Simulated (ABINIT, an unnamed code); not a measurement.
# A GW run on HgO (P3_121) in ABINIT, with inputs changed, part 2 of 2

A base run on HgO (P3_121), then changed inputs.

ABINIT 10.8.3; PBEsol and many-body steps on it, plane waves. Known limits of the many-body steps: not at the basis limit; d shell near the gap, gap tends to lie low; no spin-orbit coupling; coarse k mesh.

So far. Step 2 (Screening, 3×3×2 mesh, 160 bands, screening to 141.5 eV): Local fields lower ε∞ by 16 %. On a Γ-centred mesh this coarse the value itself is usually too large, while a short band sum pulls it down. Step 3 (Base): The gap on the mesh goes from 1.33 eV to 2.35 eV, a correction of +1.02 eV.

## (5) Exchange cutoff of one hartree

Level of this step: G0W0 on PBEsol, plane waves, norm-conserving pseudopotentials (ABINIT).

File run.abi:

```
acell 3*1.0 Angstrom
rprim 
  3.614986260917 0.000000000021 0.000000000000
  -1.807493130477 3.130669936275 0.000000000000
  0.000000000000 0.000000000000 8.835367634000
ntypat 2
znucl 80 8
natom 6
typat 1 1 1 2 2 2
xred 
  0.240272300000 0.240272300000 0.500000000000
  0.000000000000 0.759727700000 0.166666666667
  0.759727700000 -0.000000000000 0.833333333333
  0.540606440000 0.540606440000 0.000000000000
  0.000000000000 0.459393560000 0.666666666667
  0.459393560000 -0.000000000000 0.333333333333
pp_dirpath "pseudos"
pseudos "Hg.upf, O.upf"
ecut 36
ngkpt 3 3 2
nshiftk 1
shiftk 0 0 0
kptopt 1
chksymbreak 0
istwfk *1
occopt 1
irdwfk 1
optdriver 4
nband 160
gwcalctyp 0
ecutsigx 1
symsigma 1
nkptgw 2
kptgw 
  0.3333333333 0.0000000000 0.5000000000
  0.0000000000 0.0000000000 0.0000000000
bdgw 
  38 41
  38 42
ecuteps 5.2
irdscr 1
ppmodel 1
indata_prefix "in"
outdata_prefix "out"
tmpdata_prefix "tmp"
```

Command:

```bash
> OMP_NUM_THREADS=1 mpirun -n 8 abinit run.abi > log
```

Log:

```text
.Version 10.8.3 of ABINIT. v10.8.2 released Aug 2026.

 Symmetries : space group P3_1 2 1 (#152); Bravais hP (primitive hexag.)
[... echo of the input left out ...]
== DATASET  1 ==================================================================
-   mpi_nproc: 8, omp_nthreads: 1 (-1 if OMP is not activated)

--- !DatasetInfo
iteration_state: {dtset: 1, }
dimensions: {natom: 6, nkpt: 6, mband: 160, nsppol: 1, nspinor: 1, nspden: 1, mpw: 6976, }
cutoff_energies: {ecut:  36.0, pawecutdg:  -1.0, }
electrons: {nelect:   7.80000000E+01, charge:   0.00000000E+00, occopt:   1.00000000E+00, tsmear:   1.00000000E-02, }

 SIGMA: Calculation of the GW corrections

 Based on a program developped by R.W. Godby, V. Olevano, G. Onida, and L. Reining.
 Incorporated in ABINIT by V. Olevano, G.-M. Rignanese, and M. Torrent.
.Using double precision arithmetic ; gwpc =  8

[... cell and pseudopotentials left out ...]
--------------------------------------------------------------------------------

 ==== K-mesh for the wavefunctions ====
 Number of points in the irreducible wedge :     6
[... list of points left out ...]
 Together with  6 symmetry operations and time-reversal symmetry
 yields    18 points in the full Brillouin Zone.

 ==== Q-mesh for screening function ====
 Number of points in the irreducible wedge :     6
[... list of points left out ...]
 Together with  6 symmetry operations and time-reversal symmetry
 yields    18 points in the full Brillouin Zone.

 vcoul_init : cutoff-mode = AUXILIARY_FUNCTION
 q-points for optical limit:   1
     1)      0.000010    0.000020    0.000030
 setmesh: FFT mesh size selected  =    20x   20x   54
          total number of points  =        21600

 Number of electrons calculated from density =   78.0000; Expected =   78.0000
[...]
number of omega for Sigma on real axis              0
 max omega for Sigma on real axis  [eV]           0.00
 zcut for avoiding poles [eV]                     0.10

 EPSILON^-1 parameters (SCR file):
 dimension of the eps^-1 matrix on file            413
 dimension of the eps^-1 matrix used                37
 number of plane-waves for wavefunctions          6939
 number of bands                                   160
 number of q-points in IBZ                           6
 number of frequencies                               2
 number of real frequencies                          1
 number of imag frequencies                          1

 matrix elements of self-energy operator (all in [eV])

 Perturbative Calculation

--- !SelfEnergy_ee
iteration_state: {dtset: 1, }
kpoint     : [   0.333,    0.000,    0.500, ]
spin       : 1
KS_gap     :    2.959
QP_gap     :    3.312
Delta_QP_KS:    0.354
data: !SigmaeeData |
     Band     E0 <VxcDFT>   SigX SigC(E0)      Z dSigC/dE  Sig(E)    E-E0       E
       38   4.864 -19.910 -16.038   3.906   0.827  -0.209 -13.476   6.433  11.297
       39   5.468 -20.469 -16.019   3.842   0.830  -0.205 -13.587   6.882  12.350
       40   8.426 -17.785  -6.517  -2.703   0.845  -0.184 -10.549   7.236  15.662
[...]
--- !SelfEnergy_ee
iteration_state: {dtset: 1, }
kpoint     : [   0.000,    0.000,    0.000, ]
spin       : 1
KS_gap     :    1.362
QP_gap     :    3.317
Delta_QP_KS:    1.955
data: !SigmaeeData |
     Band     E0 <VxcDFT>   SigX SigC(E0)      Z dSigC/dE  Sig(E)    E-E0       E
[...]
41   8.898 -16.825  -6.007  -2.880   0.845  -0.183 -10.115   6.709  15.608
       42   8.898 -16.825  -6.007  -2.880   0.845  -0.183 -10.115   6.709  15.608

== END DATASET(S) ==============================================================
================================================================================

 -outvars: echo values of variables after computation  --------
           etotal      0.0000000000E+00
            nband         160
             nkpt           6
          spgroup         152
 [... the other variables as echoed above ...]

 Calculation completed.
```

The run ended normally, though the input holds a fault or crude settings.

The fault put into this input: exchange cutoff of one hartree. It printed a gap of 2.75 eV, an artefact of the input.

## (6) The runs together

```
                           run   mesh  bands  screening cutoff (eV)  DFT gap (eV)  gap on the mesh (eV)  direct (eV)  ε∞ used
                          base  3×3×2    160                  141.5         1.331                 2.351        2.351     5.65
fewer bands in the self-energy  3×3×2     49                  141.5         1.331                 2.375        2.380     5.65
```

## (7) Summary of results

| Item | Value |
| --- | --- |
| base | 2.351 eV |
| fewer bands in the self-energy | 2.375 eV |
| known limits | not at the basis limit; d shell near the gap, gap tends to lie low; no spin-orbit coupling; coarse k mesh |

What this shows: Fewer bands in the self-energy: +0.024 eV against base (keys changed: nband). Bands and cutoff are finite, so the gap is not at the basis limit. The miss can reach some tenths of an eV and take either sign; the mesh is an error of its own. In the G0W0 runs levels were corrected at 2 k points alone, so a gap called «on the mesh» is the least over those, and an edge elsewhere would be missed. A denser mesh or path gives a starting gap of 1.21 eV: the GW mesh misses a band edge, so its gaps are not the fundamental one. The 3×3×2 mesh is coarse for this cell, which bears on the long-range parts of exchange and screening. A d shell, filled or nearly so, lies near the gap. One-shot GW converges very slowly in bands there, not always from below, and on a semilocal start the gap tends to come out low; starts rich in exact exchange can overshoot instead. The many-body steps are scalar-relativistic: spin-orbit coupling is not in them.

[Paths, hosts, dates, memory and timing lines, banners, echoed tables and standing remarks are left out of the program output.]

[Logs are printed without paths, hosts, clocks, repeated set-up lines and the standing remarks that a program may print on its own settings, such as how far it seeks lower states.]

[Runs of the session that timed out or met a known fault of the program may be left out.]

[Hosts, paths, dates, database ids (printed as entryN), source tags and the programs' standing remarks are cut or masked in the printed files.]

[G0W0 gaps are taken among the corrected bands and points alone; a level outside them can change the order at an edge.]

[Where the unnamed code stands beside ABINIT at settings called matched, ABINIT's density can come from a denser mesh and the files from another edition; pairs whose starting gaps differed by over 0.03 eV were left out, so agreement reads better than it is.]
